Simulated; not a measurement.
# V_C (site 1) (−2) in a 108-atom cell of SiC (P6_3mc), part 2 of 2

Wanted: the geometry of V_C (site 1) at charge −2 in SiC (P6_3mc), and the states that it brings. We take a cell of 108 host atoms with 1 C taken out.

Plane-wave PAW DFT, r2SCAN; relaxation and single points of a defect supercell at fixed charge in a uniform background.

So far. Step 2 (Geometry, r2SCAN): Among the atoms that came to bonding distance: Si51–Si88 2.45 Å (from 3.08); Si53–Si88 2.47 Å (from 3.08); Si100–Si88 2.47 Å (from 3.08).

### Step 3. Single point

Level of this step: plane-wave PAW DFT, r2SCAN; single point of a charged defect supercell on the structure relaxed with r2SCAN; PAW set soft_1.

The relaxed structure is kept and the sampling changed to a 2×2×2 shifted mesh. This run also reports how far each state near the gap is spread.

The sampling is now a 2×2×2 shifted mesh.

qm2.point/input.yaml

```yaml
crystal:
  checkpoint: "../qm2.relax.run"
  host: checkpoint
total_charge: -2
basis:
  ecutwfc: 500
  xc_grid: 2
hamiltonian:
  xc: r2scan
  pseudopotentials: { kind: paw, paw: { folder: soft_1 } }
kpoints:
  mp_grid: { grid: [2, 2, 2], shift: [0.5, 0.5, 0.5] }
scf:
  occupations: { method: fermi_dirac, width: 0.01 }
  max_iter: 60
output:
  forces: true
  eigenvalues: true
  charged_corrections:
    epsilon: [7.09, 7.09, 7.35]
    static_epsilon: [10.43, 10.43, 10.95]
    defect_position: [0.555556, 0.444444, 0.541528]
  eigenstates: { localisation: true }
  populations: true
  band_densities: [{ bands: [v1, v1] }, { bands: [c1, c1] }]
  write_density: true
  write_potential: true
  volumetric_format: npy
checkpoint:
  read: "../qm2.relax.run"
  write: "../qm2.point.run"
  compress: false
  write_wavefunctions: false
  write_every: 100000
```

Started as:

```console
$ dft run input.yaml --threads 4 --pin off --max-ram 15073MiB --backend cpu --events-out ev --progress --plain --runs-dir out
```

Numbers of over 12 decimals in the logs are rounded to 6 here.

The program printed:

```text
[...]
crystal.checkpoint: the structure is that of <dir>, a `relax` run, at its step 10: its result, under r2scan at a charge of -2 e; 107 atoms read, 0 with a starting moment; crystal.structure_sha256 for this input is
[...]
Crystal: 107 atoms, lattice volume = 1116.095 Å³
Basis set: ecut = 500 eV, 28399 PW (Γ), exchange–correlation on 144×144×240 points (8 copies of the dense FFT grid, shifted against one another)
Bands: 322, of which v1, the nominal top of the filled ones, is band 215 counted from 1 (214 counted from 0)
Symmetry: 1 space group operations
[...]
k-points: 4 of 8 (time reversal used)
[...]
SCF iter   6: F=-47852.499899 eV  HF=-47852.499899 eV  |F-HF|=1.41e-8  |Δ(HF+E_count)|=   1.02e-7  Δρ=2.79e-6  dr2=7.71e-8  dr2_τ=4.00e-9  ethr=2.33e-11  ⟨swp⟩=13.0  Hψ=10394  notcnv=0
SCF 1 converged in 6 iterations: F = -47852.499899 eV  dr2 = 7.71e-8
[...]
SCF converged after 6 iterations
Free energy (F): -47852.499899 eV
[...]
Internal energy: -47852.499899 eV  (E = F + TS)
E sigma→0 (E₀):  -47852.499899 eV
Fermi energy:    11.563543 eV
[...]
--- Forces (eV/Å), atoms counted from 1 ---
  atom   1  Si     0.04126084    -0.02451073     0.03299683
  atom   2  Si    -0.05258515     0.03128816     0.03543325
  [... 20 atoms left out ...]
  atom  23  C     -0.02104035     0.00070221     0.00156396
  [... 23 atoms left out ...]
  atom  47  C     -0.07234188    -0.10080968     0.01852924
  [... 3 atoms left out ...]
  atom  51  Si     0.11530983    -0.06676006     0.02589201
  [... 1 atom left out ...]
  atom  53  Si    -0.04695057    -0.17292320    -0.03722669
  [... 3 atoms left out ...]
  atom  57  C     -0.02753818     0.02412412    -0.07831448
  [... 12 atoms left out ...]
  atom  70  C     -0.00692185     0.01690950    -0.01262594
  [... 17 atoms left out ...]
  atom  88  Si    -0.00038328     0.00439993    -0.01188147
  [... 2 atoms left out ...]
  atom  91  C      0.00488770    -0.00368796    -0.01439939
  [... 2 atoms left out ...]
  atom  94  C      0.04546761     0.09906853     0.01682216
  [... 5 atoms left out ...]
  atom 100  Si     0.12339034     0.11776308    -0.01593187
  [... 7 atoms left out ...]
  max |Σ_I F_I| component: 5.02e-2 eV/Å
[...]
F Makov-Payne    = n/a  (the rows are of the electrons' constant alone; dft place-levels tells what screens the charge)
[...]
--- Band table (eV) ---
[...]
[... further k-points left out ...]
--- Löwdin populations: 107 sites ---
  site symbol       q [e]
     0     Si      2.9464
     1     Si      2.9419
  [... 20 atoms left out ...]
    22      C      4.9392
  [... 23 atoms left out ...]
    46      C      4.9758
  [... 3 atoms left out ...]
    50     Si      3.3663
  [... 1 atom left out ...]
    52     Si      3.3849
  [... 3 atoms left out ...]
    56      C      4.9413
  [... 12 atoms left out ...]
    69      C      4.9392
  [... 17 atoms left out ...]
    87     Si      3.4979
  [... 2 atoms left out ...]
    90      C      4.9783
  [... 2 atoms left out ...]
    93      C      4.9763
  [... 5 atoms left out ...]
    99     Si      3.3852
  [... 7 atoms left out ...]
  spilling = 0.010510 (of n_electrons = 430.000000)
--- Band densities, each state counted as filled ---
  window                                       electrons  max residual (eV)  cut levels
  bands: [v1, v1]                               2.000000             1.5e-9           0
  bands: [c1, c1]                               2.000000             4.0e-4           0
```

Run time: 2.9 min. Hardware: 4 threads of Arm Neoverse V2, shared host; peak memory 7.9 GiB; 12 min of CPU time.

Under r2SCAN at a 2×2×2 shifted mesh the largest force component on this structure is 0.17 eV/Å, so it isn't at rest in these settings.

From eigenstates.tsv, first k-point; energies on the run's zero. The participation number counts the atoms that a state is spread over, of 107; bands count from 0.

| spin | band | energy (eV) | occupation | participation | largest share on | share |
| --- | --- | --- | --- | --- | --- | --- |
| both | 209 | 8.758 | 2.00 | 64.6 | C9 | 0.03 |
| both | 210 | 8.877 | 2.00 | 62.3 | C94 | 0.04 |
| both | 211 | 8.931 | 2.00 | 59.4 | C94 | 0.04 |
| both | 212 | 9.032 | 2.00 | 70.0 | C47 | 0.04 |
| both | 213 | 10.647 | 2.00 | 11.3 | Si53 | 0.17 |
| both | 214 | 10.803 | 2.00 | 13.3 | Si51 | 0.19 |
| both | 215 | 12.051 | 0.00 | 86.7 | Si4 | 0.02 |
| both | 216 | 12.112 | 0.00 | 72.2 | Si75 | 0.02 |
| both | 217 | 12.321 | 0.00 | 61.7 | Si88 | 0.05 |
| both | 218 | 12.556 | 0.00 | 72.5 | Si98 | 0.03 |
| both | 219 | 12.692 | 0.00 | 58.0 | Si51 | 0.06 |

Under r2SCAN at the first k-point of a 2×2×2 shifted mesh, the highest filled state is spread over 13 of 107 atoms, and the lowest empty one, 1.25 eV above it, is spread over 87 of 107 atoms.

Valence electrons by atom (Löwdin), nearest atoms first, with the excess over far atoms of the same element, which can also hold differences between inequivalent host sites (the log counts sites from 0):

| atom | distance from the centre (Å) | electrons | excess |
| --- | --- | --- | --- |
| Si88 | 1.22 | 3.498 | 0.541 |
| Si100 | 1.84 | 3.385 | 0.428 |
| Si53 | 1.85 | 3.385 | 0.428 |
| Si51 | 1.85 | 3.366 | 0.409 |
| C57 | 2.99 | 4.941 | -0.045 |
| C91 | 3.00 | 4.978 | -0.008 |
| C94 | 3.03 | 4.976 | -0.010 |
| C47 | 3.03 | 4.976 | -0.010 |

Smooth density of the highest filled band in the ac plane at fractional y = 0.444, through the centre, with atoms of Si and C within 0.45 Å of it.

Ten steps, logarithmic in the rise over the least value, from '_' (0.00 × 1e-2 Å⁻³) to '@' (8.92 × 1e-2 Å⁻³), each cell a mean:
```
____________________________________________________
____________________________________________________
____________________________________________________
____________________________________________________
__________________..______........______....________
________________....____..::------::..__....________
::....________________..::--++++++++==::..________..
......__________..........--======----::::..______..
..__________________..--++##%%%%%%##++--......__::::
==--........::::....--==**##@@@@@@@@##==::==--::==++
++==----========::--++++++==++**%%%%**--++%%%%####**
++==========----::==**%%%%##**##%%%%**==++%%%%**==++
::--::::..____....--**##%%%%########**--::--==--....
__..__________........--==++++==========::......____
________________..::----::..____..--====--::....____
____....______....__::----::..____..::::::..________
____......____....____..::::..__..::------::____..__
______....::::__________..::::..____....____::--::..
________..::--::..________..::::__________..--==::__
..____....::..__________..::--..____________..::::..
..______....____________......________________......
____________________________________________________
____________________________________________________
____________________________________________________
```
Columns run along a (9.2 Å), rows up along c (15.1 Å). Atoms in or near the plane, at fractional coordinates: Si at (0.22, 0.33), Si at (0.23, 0.66), C at (0.22, 0.21), C at (0.23, 0.54), Si at (0.55, 0.33), Si at (0.57, 0.66), C at (0.55, 0.21), Si at (0.88, 0.34), Si at (0.89, 0.67), C at (0.89, 0.21), C at (0.88, 0.54).

Smooth density of the lowest empty band in the ac plane at fractional y = 0.444, through the centre, with atoms of Si and C within 0.45 Å of it.

Ten steps, logarithmic in the rise over the least value, from '_' (0.11 × 1e-3 Å⁻³) to '@' (9.50 × 1e-3 Å⁻³), each cell a mean:
```
##==##%%@@@@@@@@@@##++**%%%%%%%%%%##++**%%@@@@@@@@%%
**==++**##%%%%####++::--++****##****++++**##########
----::----====--::....::::::--------::::------------
==++++====----------====--::____::--==++++====------
======++++******++==--====----------==++++******++++
--....--++******++==::--======--::..__::==++******++
::::::..--******==----++++++==--::----::..--++**++--
------::..::----::::--======--::::::::::::::::::::--
++++++====::--++++++++++******======------------==++
++++++====----====++****####**====++++--::--====--==
++++++++**##****::==**####**--::++****==__++##****++
**##**++**%%%%##--==######++--++**####**::++####****
**##**++--------..==****++----**##%%##**==----::::==
==++********++++========--====++++++++++++++++++====
--::==++######**++--..--++******++==--==++**####**++
++++++****++++====--==++**++++++++======++++++====++
**########==--====++++****++--==++**********==--++**
**######**++++++++++++******++==****##**************
++******##%%%%%%**--==++##%%######****++**%%%%%%##++
%%##**++##@@@@@@%%%%%%##**##%%@@%%%%##**++##%%@@%%%%
@@@@%%**--++**##%%@@@@@@**==++####%%%%%%##++==++##%%
##%%##++..__--**##%%%%##++::..==**######**--__::++**
******++++++************++++++++******====++++++****
**++##%%%%@@@@@@%%##++##%%%%%%%%%%##++**%%%%%%%%%%%%
```
Columns run along a (9.2 Å), rows up along c (15.1 Å). Atoms in or near the plane, at fractional coordinates: Si at (0.22, 0.33), Si at (0.23, 0.66), C at (0.22, 0.21), C at (0.23, 0.54), Si at (0.55, 0.33), Si at (0.57, 0.66), C at (0.55, 0.21), Si at (0.88, 0.34), Si at (0.89, 0.67), C at (0.89, 0.21), C at (0.88, 0.54).

Electrostatic potential energy in the ac plane at fractional y = 0.444, through the centre, with atoms of Si and C within 0.45 Å of it. With pseudopotentials it is smooth inside the atoms' cores, unlike the true potential.

Ten even steps from '_' (-27 eV) to '@' (13 eV), each cell a mean:
```
%%####%%@@@@@@@@%%####%%%%@@@@@@@@%%####%%@@@@@@@@%%
@@@@@@@@@@@@@@@@@@@@@@@@@@@@@@@@@@@@@@@@@@@@@@@@@@@@
%%%%%%@@@@@@@@@@@@%%%%%%@@@@@@@@@@@@%%%%@@@@@@@@@@@@
##****%%@@@@@@@@%%##**##%%@@@@@@@@%%****##%%@@@@@@%%
%%####%%@@@@@@@@%%##**##%%@@@@@@@@%%####%%@@@@@@@@%%
@@@@@@@@@@@@@@@@@@@@@@@@@@@@@@@@@@@@@@@@@@@@@@@@@@@@
@@@@@@@@##++++**%%@@@@@@@@##++++##%%@@@@@@%%++==++%%
%%@@%%##::::--..++%%@@%%##::::--..++%%@@%%--..==..--
%%@@@@##--::::..++%%@@@@##::::::::**@@@@%%==..::..==
@@@@@@@@%%++++##@@@@@@@@@@%%####%%@@@@@@@@%%**++**%%
@@%%@@%%++____::%%@@@@@@@@@@@@%%**++**%%@@++____::%%
##**##%%**....==%%%%##%%@@@@@@##::__::**%%##::..==##
######%%@@@@@@@@@@%%##%%@@@@@@%%**++**%%@@@@@@@@@@%%
@@@@@@@@@@@@@@@@@@@@@@@@@@@@@@@@@@@@@@@@@@@@@@@@@@@@
@@@@@@%%**==++##%%@@@@@@%%**==++%%@@@@@@@@##====++%%
%%@@%%**..----..**%%@@%%==..==::--##@@%%##..--==..++
@@@@@@**::::::::##@@@@%%++..::..==%%@@@@##--..::::**
@@@@@@@@##****%%@@@@@@@@%%##++**%%@@@@@@@@%%****##@@
@@%%@@%%--____--%%@@%%@@##::____**@@@@@@@@++____..##
##**####++....++%%##**####--..::**##****%%**::..--##
%%####%%@@@@@@@@%%####%%@@@@@@@@@@%%####%%@@@@@@@@@@
@@@@@@@@@@@@@@@@@@@@@@@@@@@@@@@@@@@@@@@@@@@@@@@@@@@@
%%%%%%@@@@@@@@@@@@%%%%%%@@@@@@@@@@@@%%%%@@@@@@@@@@@@
##**##%%@@@@@@@@%%##**##%%@@@@@@@@%%****##@@@@@@@@%%
```
Columns run along a (9.2 Å; values clipped at the 3rd and 97th percentile), rows up along c (15.1 Å). Atoms in or near the plane, at fractional coordinates: Si at (0.22, 0.33), Si at (0.23, 0.66), C at (0.22, 0.21), C at (0.23, 0.54), Si at (0.55, 0.33), Si at (0.57, 0.66), C at (0.55, 0.21), Si at (0.88, 0.34), Si at (0.89, 0.67), C at (0.89, 0.21), C at (0.88, 0.54).

From the caveats of place-levels on the r2SCAN run of this state at a 2×2×2 shifted mesh, each cut to its opening words:

- charge −2: it parts from the run at its places by a charge that spreads by about 1.5 Å along one vector (1.4 Å or more is wide), by its potential at epsilon [7.09, 7.09, [...]
- charge −2: its sublattices stand up to 0.0329 Å off the host's, which by the two runs' forces adds about +0.02 eV to its energy against the host's, and moves the band [...]

### Step 4. Summary of results

| Item | Value |
| --- | --- |
| charge | −2 |
| total moment | none, the run has no spin polarisation |
| energy gained in the first finished relaxation of this state as set up | 4.94 eV, from the randomly displaced start |
| largest displacement from the ideal sites | 0.66 Å |
| atoms nearest to the centre | Si 1.22, Si 1.84, Si 1.85, Si 1.85, C 2.99, C 3.00, C 3.03, C 3.03, C 3.03, C 3.04 Å |
| highest filled state at the first k-point | spread over 13 of 107 atoms |
| lowest empty state at the first k-point | 1.25 eV above it, spread over 87 of 107 atoms |

At charge −2 the cell relaxes by 4.94 eV from its start (a figure that depends in part on that start) in its first finished relaxation; after the last one (r2SCAN) atoms stand up to 0.66 Å from the ideal sites; at the first k-point the highest filled state is spread over 13 of 107 atoms and the lowest empty one lies 1.25 eV above it. place-levels (r2SCAN) holds charge −2 at 0 μB (lowest) and 2 μB (0.24 eV over the lowest), and puts (−1/−2) at 2.33 eV (no change of the lowest state) above the valence top, with a gap of 2.37 eV. The energy fell by 4.940 eV from the randomly displaced start; against the sites as typed, Si88 ends farthest off, by 0.66 Å, once the mean shift is taken out. Against a neutral run at the same places, place-levels reads the difference in charge as wide (1.51 Å where it is widest against the cell, wide from 1.39 Å); the carrier so read can be that of either run. What this leaves open: r2SCAN makes the gap too small and tends to spread out bound carriers; force components of up to 0.17 eV/Å remain in a run at the final settings.

[Logs are printed without paths, hosts, clocks, repeated set-up lines and the standing remarks that a program may print on its own settings, such as how far it seeks lower states.]

[Hosts, paths, dates, database ids (printed as entryN), source tags and the programs' standing remarks are cut or masked in the printed files.]

[A defect's name tells the site on which it was built; relaxed atoms can leave that site.]

[For some hosts the program warned that the k-mesh of the response run may be too coarse for force constants and the static dielectric constant; such warnings are not shown here.]
